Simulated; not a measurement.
## How GaP (F-43m) expands on warming

Wanted: α(T), C_P(T) and B(T) of GaP in the quasi-harmonic approximation.

Experimental results on record:
- volume expansion coefficient 15.9 1e-6/K, heat capacity C_P per formula unit 44.2 J/mol/K and bulk modulus 88.7 GPa near room temperature (given in “High-Throughput Prediction of Finite-Temperature Properties using the Quasi-Harmonic Approximation”, 2016, arXiv:1603.06924)

Program: an electronic-structure code. Level of theory: DFT LDA, scalar-relativistic, plane waves, PAW, in the first sound run; inputs show where later runs differ. Results are calculated unless marked as measured.

### Step 1. Starting point

Symmetry: F-43m, No. 216, cubic system. Conventional cell: a = 5.451 Å, b = 5.451 Å, c = 5.451 Å, α = 90.00°, β = 90.00°, γ = 90.00°. Ga has 4 P at 2.36 Å nearest. Nearest to P lie 4 Ga at 2.36 Å. Farther neighbours are not listed.

### Step 2. A first coarse run

A cheap single point shows whether the cell is a metal or an insulator and how far it is from rest; that sets the k-mesh and the occupations of what follows.

The input, input.yaml:

```yaml
crystal:
  lattice:
    - [0.0, 2.72525, 2.72525]
    - [2.72525, 0.0, 2.72525]
    - [2.72525, 2.72525, 0.0]
  atoms:
    - { symbol: Ga, position: [0.0, 0.0, 0.0] }
    - { symbol: P, position: [0.25, 0.25, 0.25] }
kpoints:
  mp_grid: { grid: [6, 6, 6] }
hamiltonian:
  xc: lda
scf:
  occupations: { method: gaussian, width: 0.1 }
output:
  forces: true
  stress: true
  eigenvalues: true
```

Launch:

```sh
$ dft run input.yaml --threads 4 --pin off --max-ram 16384MiB --backend cpu --events-out ev --progress --plain --runs-dir out
```

Numbers of over 12 decimals in the logs are rounded to 6 here.

What it wrote:

```text
Engine: dft, aarch64-unknown-linux-gnu
Pseudopotentials: kind: paw
Pseudopotential: Ga, paw, valence charge 13, recommended cutoff 420 eV (normal), Ga.paw
Pseudopotential: P, paw, valence charge 5, recommended cutoff 420 eV (normal), P.paw
Functional definition: SPW92
  exchange = slater_x
  correlation = pw_c
Crystal: 2 atoms, lattice volume = 40.481 Å³
Basis set: ecut = 420 eV, 749 PW (Γ)
Bands: 13, of which v1, the nominal top of the filled ones, is band 9 counted from 1 (8 counted from 0)
Symmetry: 24 space group operations
Space group: F-43m (ITA 216), of the structure as read, at distance tolerance 3.4e-5 Å
k-points: 16 of 216 (time reversal used)
Non-local potential: Ga, projectors of the file, l = 0: 2, l = 1: 2, l = 2: 3, l = 3: 1
Non-local potential: P, projectors of the file, l = 0: 2, l = 1: 2, l = 2: 2
PAW form: soft (Blöchl's): semilocal exchange-correlation on the pseudo side does not see the compensation charge
PAW frozen core: Ga, regenerated for the run's functional, and the local potential with it (the file was generated under x = pbe(κ = 0.804, μ = 0.219515), c = pbe(β = 0.066725))
PAW frozen core: P, regenerated for the run's functional, and the local potential with it (the file was generated under x = pbe(κ = 0.804, μ = 0.219515), c = pbe(β = 0.066725))
PAW one-centre angular grid: Ga, 590 points (default); XC on 64 Gauss nodes
PAW one-centre angular grid: P, 110 points (default); XC on 64 Gauss nodes
Initial density: superposition of atomic densities (neutral atoms: chi_scale 0, normalization atom), corrected by the library's trained network
Initial wavefunctions: pseudopotential atomic-orbital guess
Functional: x = slater, c = lda
SCF iter   1: F=—  HF=-4433.744238 eV  |F-HF|=—  |Δ(HF+E_count)|=         —  Δρ=6.00e-3  dr2=1.48e-2  ethr=1.77e-3  ⟨swp⟩=6.1  Hψ=1344  notcnv=0
preconditioner: auto → none  [insulator: Δε(μ)=1.435 eV  Ē_g=15.498 eV  σ=0.100 eV  W_gap=1.00  n_scr=14 (ndim 8)  ℏωp=24.8 eV  f_vac=0.011  D(μ)=0.00/eV (n_scr^D=0)  ε∞_Penn≈3.6]
SCF iter   2: F=—  HF=-4433.739064 eV  |F-HF|=—  |Δ(HF+E_count)|=   5.17e-3  Δρ=2.96e-3  dr2=1.56e-3  ethr=8.21e-5  ⟨swp⟩=1.9  Hψ=376  notcnv=0
SCF iter   3: F=—  HF=-4433.738653 eV  |F-HF|=—  |Δ(HF+E_count)|=   4.11e-4  Δρ=9.40e-4  dr2=2.74e-4  ethr=8.64e-6  ⟨swp⟩=2.0  Hψ=359  notcnv=0
SCF iter   4: F=—  HF=-4433.738551 eV  |F-HF|=—  |Δ(HF+E_count)|=   1.02e-4  Δρ=3.47e-4  dr2=2.23e-5  ethr=1.52e-6  ⟨swp⟩=2.0  Hψ=348  notcnv=0
SCF iter   5: F=—  HF=-4433.738545 eV  |F-HF|=—  |Δ(HF+E_count)|=   5.82e-6  Δρ=1.85e-5  dr2=9.75e-8  ethr=1.24e-7  ⟨swp⟩=2.9  Hψ=359  notcnv=0
SCF iter   6: F=-4433.738545 eV  HF=-4433.738545 eV  |F-HF|=4.32e-9  |Δ(HF+E_count)|=   1.03e-8  Δρ=3.69e-6  dr2=6.56e-9  ethr=5.42e-10  ⟨swp⟩=4.2  Hψ=1138  notcnv=0
SCF 1 converged in 6 iterations: F = -4433.738545 eV  dr2 = 6.56e-9
  greatest PAW one-centre occupation: 0.994 electrons in one spin orbital (limit 2), on the Ga atom at site 0 (counted from 0), in its partial waves of l = 2
SCF converged after 6 iterations
Free energy (F): -4433.738545 eV
Harris-Foulkes:  -4433.738545 eV  (|F-HF|=4.32e-9)
Internal energy: -4433.738545 eV  (E = F + TS)
E sigma→0 (E₀):  -4433.738545 eV
Fermi energy:    7.591949 eV
--- Per-component energies (eV) ---
  E_band       = -64.404350
  E_kinetic    = 186.696891
  E_local      = -2206.027470  (includes V_loc(G=0)·N_el)
  E_nonlocal   = 462.041103
  E_hartree    = 1017.480564
  E_xc         = -130.094123
  E_vxc        = -119.631437  (∫ρ·V_xc dr)
  E_paw        = -2453.036282  (= ΣΔE_a)
  E_vpaw       = -422.446274  (= ΣTr[D̂ρ^β])
  E_aug_tail   = -0.000117  (compensation charges beyond the density's cutoff)
  E_ewald      = -1312.644944
  E_core_change = 1.845831  (= ΣΔE_core)
  E_smearing   = -0.000000  (= −TS)
  E_closure    = 0.000000  (closes the sum)
  Σ components = -4433.738545   (vs F -4433.738545, Δ=0.00e0)
--- Forces (eV/Å), atoms counted from 1 ---
  atom   1  Ga     0.00000000     0.00000000     0.00000000
  atom   2  P     -0.00000000     0.00000000    -0.00000000
  max |Σ_I F_I| component: 1.11e-16 eV/Å
--- Stress (GPa, compression-positive) ---
       -2.730407       0.000000      -0.000000
        0.000000      -2.730407       0.000000
       -0.000000       0.000000      -2.730407
  P = ⅓ Tr σ = -2.7304 GPa (-27.304 kbar)
--- Band table (eV; the first three rows and the last of 16) ---
  k-point 0: bands = [... 5 lower, -5.6732, 6.8480, 6.8480, 6.8480, 8.4543, 10.6292, 10.6292, 10.6292]
  k-point 1: bands = [... 5 lower, -5.3172, 4.4042, 6.4703, 6.4703, 9.0909, 11.1818, 11.1818, 11.7258]
  k-point 2: bands = [... 5 lower, -4.3650, 1.5694, 5.9296, 5.9296, 8.5719, 11.5617, 11.5617, 14.2503]
  k-point 15: bands = [... 5 lower, -2.6005, 0.1418, 3.4274, 3.5340, 10.1911, 10.3705, 14.2598, 14.2846]
```

Wall time 0.99 s (4 threads of Arm Neoverse V1, shared host); peak memory 0.28 GiB; 1.8 s of CPU time.

In the SCF lines HF is the Harris–Foulkes energy and dr2 the Hartree energy of the density residual, in eV; the loop may stop once dr2 is under the threshold and the program's other checks hold. Hψ counts applications of the Hamiltonian.

Numbers from this step:

| Quantity | Value |
| --- | --- |
| pressure | -2.730 GPa |
| gap on the k-mesh | 1.491 eV |
| volume per atom | 20.24 Å³ |

The start is under -2.7 GPa at this level and looks like an insulator or semiconductor on this mesh.

### Step 3. Finding the static equilibrium

Phonons are second derivatives about a minimum, so cell and atoms are relaxed first, inside the symmetry of the start.

input.yaml, the sections that differ from step 2:

```yaml
kpoints:
  mp_grid: { grid: [8, 8, 8] }
scf:
  occupations: { method: gaussian, width: 0.02 }
relax:
  adjacent_minimum: "off"
  f_tol: 0.005
  max_steps: 80
  cell: { stress_tol: 0.05 }
# crystal, hamiltonian, output: as in step 2
```

What it wrote:

```text
[...]
Crystal: 2 atoms, lattice volume = 40.481 Å³
Basis set: ecut = 420 eV, 749 PW (Γ)
Bands: 13, of which v1, the nominal top of the filled ones, is band 9 counted from 1 (8 counted from 0)
Symmetry: 24 space group operations
[...]
k-points: 29 of 512 (time reversal used)
[...]
SCF iter   1: F=—  HF=-4433.760307 eV  |F-HF|=—  |Δ(HF+E_count)|=         —  Δρ=6.34e-3  dr2=1.69e-2  ethr=1.77e-3  ⟨swp⟩=6.5  Hψ=2585  notcnv=0
[...]
SCF iter   6: F=-4433.754006 eV  HF=-4433.754006 eV  |F-HF|=6.66e-9  |Δ(HF+E_count)|=   1.35e-8  Δρ=4.06e-6  dr2=8.50e-9  ethr=5.56e-10  ⟨swp⟩=6.8  Hψ=1873  notcnv=0
SCF 1 converged in 6 iterations: F = -4433.754006 eV  dr2 = 8.50e-9
[...]
relax step   1: F+E_penalty+E_count = -4433.75400642 eV  Δ(F+E_penalty+E_count) = +0.000e0 eV  max|allowed force component| = 2.498e-16 eV/Å  Δτ_max = 0.0000 Å  P = -2.749 GPa  Ω = 40.481 Å³  (6 SCF iters, dr2 threshold 1.00e-7 eV, accepted)
Crystal: 2 atoms, lattice volume = 39.560 Å³
[...]
iter 1 solved again at ethr=4.96e-6 eV; its pass at ethr=3.10e-3 eV (dr2=8.93e-4 eV) is discarded
[...]
SCF iter   5: F=-4433.764752 eV  HF=-4433.764752 eV  |F-HF|=2.95e-9  |Δ(HF+E_count)|=   3.75e-7  Δρ=1.51e-5  dr2=5.05e-8  ethr=1.11e-9  ⟨swp⟩=7.0  Hψ=2035  notcnv=0
SCF 2 converged in 5 iterations: F = -4433.764752 eV  dr2 = 5.05e-8
relax step   2: F+E_penalty+E_count = -4433.76475210 eV  Δ(F+E_penalty+E_count) = -1.075e-2 eV  max|allowed force component| = 6.939e-17 eV/Å  Δτ_max = 0.0000 Å  P = -0.861 GPa  Ω = 39.560 Å³  energy of the carried Pulay correction = +2.548e-4 eV  (5 SCF iters, dr2 threshold 2.00e-7 eV, accepted)
Crystal: 2 atoms, lattice volume = 39.154 Å³
[...]
SCF iter   4: F=-4433.765902 eV  HF=-4433.765902 eV  |F-HF|=2.11e-7  |Δ(HF+E_count)|=   7.79e-7  Δρ=2.39e-5  dr2=1.15e-7  ethr=1.11e-9  ⟨swp⟩=5.0  Hψ=2209  notcnv=0
SCF 3 converged in 4 iterations: F = -4433.765902 eV  dr2 = 1.15e-7
relax step   3: F+E_penalty+E_count = -4433.76590202 eV  Δ(F+E_penalty+E_count) = -1.150e-3 eV  max|allowed force component| = 5.667e-17 eV/Å  Δτ_max = 0.0000 Å  P = +0.052 GPa  Ω = 39.154 Å³  energy of the carried Pulay correction = +3.690e-4 eV  (4 SCF iters, dr2 threshold 2.00e-7 eV, accepted)
[...]
relax step   4: F+E_penalty+E_count = -4433.76589950 eV  Δ(F+E_penalty+E_count) = +2.514e-6 eV  max|allowed force component| = 7.864e-17 eV/Å  Δτ_max = 0.0000 Å  P = +0.001 GPa  Ω = 39.176 Å³  energy of the carried Pulay correction = +3.628e-4 eV  (4 SCF iters, dr2 threshold 6.71e-9 eV, accepted)
[...]
SCF iter   1: F=—  HF=-4433.765545 eV  |F-HF|=—  |Δ(HF+E_count)|=         —  Δρ=3.96e-5  dr2=1.18e-7  ethr=1.45e-6  ⟨swp⟩=3.0  Hψ=3473  notcnv=0
eigensolver tolerance schedule: the retry pair's looser diagonalisation over-reported the residual by 2212.55 of it (diagonalisation noise at an unbounded share of the residual, at the tolerance the schedule requests for it); recorded, not acted on — ethr = c·dr2/N_el stays at c = 1.0e-1
[...]
SCF iter   2: F=—  HF=-4433.765545 eV  |F-HF|=—  |Δ(HF+E_count)|=   3.44e-7  Δρ=2.55e-5  dr2=7.82e-8  ethr=6.53e-10  ⟨swp⟩=2.8  Hψ=707  notcnv=0
[...]
SCF iter   5: F=-4433.765545 eV  HF=-4433.765545 eV  |F-HF|=7.28e-12  |Δ(HF+E_count)|=  4.46e-11  Δρ=2.94e-7  dr2=7.26e-12  ethr=1.00e-12  ⟨swp⟩=7.2  Hψ=2047  notcnv=0
SCF 5 converged in 5 iterations: F = -4433.765545 eV  dr2 = 7.26e-12
relax step   5: F+E_penalty+E_count = -4433.76554488 eV  Δ(F+E_penalty+E_count) = +3.546e-4 eV  max|allowed force component| = 5.089e-17 eV/Å  Δτ_max = 0.0000 Å  P = -0.005 GPa  Ω = 39.176 Å³  stress off target by 4.62e-3 GPa  SCF on the basis re-selected at this cell (its energy is not comparable with the rows above)  (5 SCF iters)
basis re-selected at this cell: Δ(F+E_penalty+E_count) = +3.546e-4 eV, ΔP = -0.005 GPa vs the last step (what re-selecting the basis moved, of the pressure what is left beyond the Pulay correction that the steps carried, after the strain that the cell walked since its last selection, with what the two solves' SCF thresholds leave and, on support functions, any second-order correction that the steps lacked; it is no m [...]
SCF converged after 5 iterations
Free energy (F): -4433.765545 eV
[...]
Internal energy: -4433.765545 eV  (E = F + TS)
E sigma→0 (E₀):  -4433.765545 eV
Fermi energy:    7.976980 eV
[...]
--- Stress (GPa, compression-positive) ---
       -0.004618      -0.000000      -0.000000
       -0.000000      -0.004618       0.000000
       -0.000000       0.000000      -0.004618
  P = ⅓ Tr σ = -0.0046 GPa (-0.046 kbar)
--- Band table (eV; the first three rows and the last of 29) ---
  k-point 0: bands = [... 5 lower, -5.5087, 7.2617, 7.2617, 7.2617, 9.1426, 11.0386, 11.0386, 11.0386]
  k-point 1: bands = [... 5 lower, -5.2976, 5.5793, 7.0151, 7.0151, 9.7185, 11.4059, 11.4059, 11.6762]
  k-point 2: bands = [... 5 lower, -4.6974, 3.2512, 6.5579, 6.5579, 9.3632, 11.9249, 11.9249, 13.6086]
  k-point 28: bands = [... 5 lower, -2.2470, 0.4738, 3.4835, 3.6265, 11.8601, 12.1655, 13.2567, 13.3183]
--- Relaxed structure (4 steps of the walk, 4 accepted, 1 SCFs on fresh bases) ---
  F+E_penalty+E_count = -4433.76554488 eV   max|allowed force component| = 5.089e-17 eV/Å   (the final SCF, on the basis selected at the relaxed cell)
  cell:  # Å, volume = 39.1760 Å³
    - [0, 2.695650, 2.695650]
    - [2.695650, 0, 2.695650]
    - [2.695650, 2.695650, 0]
  atoms:
    - { symbol: Ga, position: [0, 0, 0] }
    - { symbol: P, position: [0.250000, 0.250000, 0.250000] }
```

The job ended after 2.9 s (4 threads; peak memory 0.33 GiB).

The steps of the relaxation:

| step | energy less that of the first step (eV) | largest force component (eV/Å) | pressure (GPa) | volume (Å³) |
| --- | --- | --- | --- | --- |
| 1 | 0.0000 | 0.0000 | -2.75 | 40.48 |
| 2 | -0.0107 | 0.0000 | -0.86 | 39.56 |
| 3 | -0.0119 | 0.0000 | 0.05 | 39.15 |
| 4 | -0.0119 | 0.0000 | 0.00 | 39.18 |
| 5* | -0.0115 | 0.0000 | 0.00 | 39.18 |

Relaxation steps marked * repeat the geometry before them on a plane-wave basis chosen anew for their cell, so energy and pressure can jump there.

Forces are held to the 24 operations that the run works with; a distortion that breaks them can't arise in this run.

| conventional cell, symmetrised | before | after | change |
| --- | --- | --- | --- |
| a (Å) | 5.451 | 5.391 | -1.1 % |
| b (Å) | 5.451 | 5.391 | -1.1 % |
| c (Å) | 5.451 | 5.391 | -1.1 % |
| volume (Å³/atom) | 20.24 | 19.59 | -3.2 % |

Final coordinates:

```xyz
2
Lattice="0.0000 2.6957 2.6957 2.6957 0.0000 2.6957 2.6957 2.6957 0.0000" Properties=species:S:1:pos:R:3 pbc="T T T"
Ga    0.0000    0.0000    0.0000
P     1.3478    1.3478    1.3478
```

This step gave:

```yaml
pressure: -0.004618 GPa
gap_on_the_k_mesh: 1.431 eV
volume_per_atom: 19.59 Å³
```

The relaxation ends with a pressure of 0.00 GPa.

### Step 4. Tight relaxation

The relaxation is repeated with tighter thresholds on force and stress, since phonons are sensitive to what is left; a change of mesh or smearing in the input moves the cell too.

input.yaml, the sections that differ from step 3:

```yaml
crystal:
  lattice:
    - [0.0, 2.6956500659, 2.6956500659]
    - [2.6956500659, 0.0, 2.6956500659]
    - [2.6956500659, 2.6956500659, 0.0]
  atoms:
    - { symbol: Ga, position: [0.0, 0.0, 0.0] }
    - { symbol: P, position: [0.25, 0.25, 0.25] }
scf:
  occupations: { method: fixed }
relax:
  adjacent_minimum: "off"
  f_tol: 0.001
  max_steps: 60
  cell: { stress_tol: 0.01 }
# kpoints, hamiltonian, output: as in step 3
```

What it wrote:

```text
[...]
Crystal: 2 atoms, lattice volume = 39.176 Å³
Basis set: ecut = 420 eV, 749 PW (Γ)
Bands: 13, of which v1, the nominal top of the filled ones, is band 9 counted from 1 (8 counted from 0)
Symmetry: 24 space group operations
[...]
k-points: 29 of 512 (time reversal used)
[...]
k-point 28: bands = [... 5 lower, -2.2470, 0.4738, 3.4835, 3.6265, 11.8601, 12.1655, 13.2567, 13.3183]
--- Relaxed structure (1 steps of the walk, 1 accepted, 1 SCFs on fresh bases) ---
[...]
cell:  # Å, volume = 39.1760 Å³
    - [0.0, 2.6956500659, 2.6956500659]
    - [2.6956500659, 0.0, 2.6956500659]
    - [2.6956500659, 2.6956500659, 0.0]
  atoms:
    - { symbol: Ga, position: [0.0, 0.0, 0.0] }
    - { symbol: P, position: [0.25, 0.25, 0.25] }
[key lines of the parts left out:]
SCF converged after 6 iterations
Free energy (F): -4433.765545 eV
Fermi energy:    7.261654 eV
P = ⅓ Tr σ = -0.0046 GPa (-0.046 kbar)
```

Run time: 1.3 s. Hardware: 4 threads; peak memory 0.32 GiB; 4.3 s of CPU time.

Little changed from the start: no atom moved by 0.005 Å and no cell edge by 0.1 %.

Numbers from this step:

```yaml
pressure: -0.004617 GPa
```

The residual pressure is -0.0046 GPa, small enough for phonons.

[end of part 1 of 4]

[Logs are printed without paths, hosts, clocks, repeated set-up lines and the standing remarks that a program may print on its own settings, such as how far it seeks lower states.]

[Hosts, paths, dates, database ids (printed as entryN), source tags and the programs' standing remarks are cut or masked in the printed files.]

[A step with changed settings may run another functional than the one named; its input shows which.]
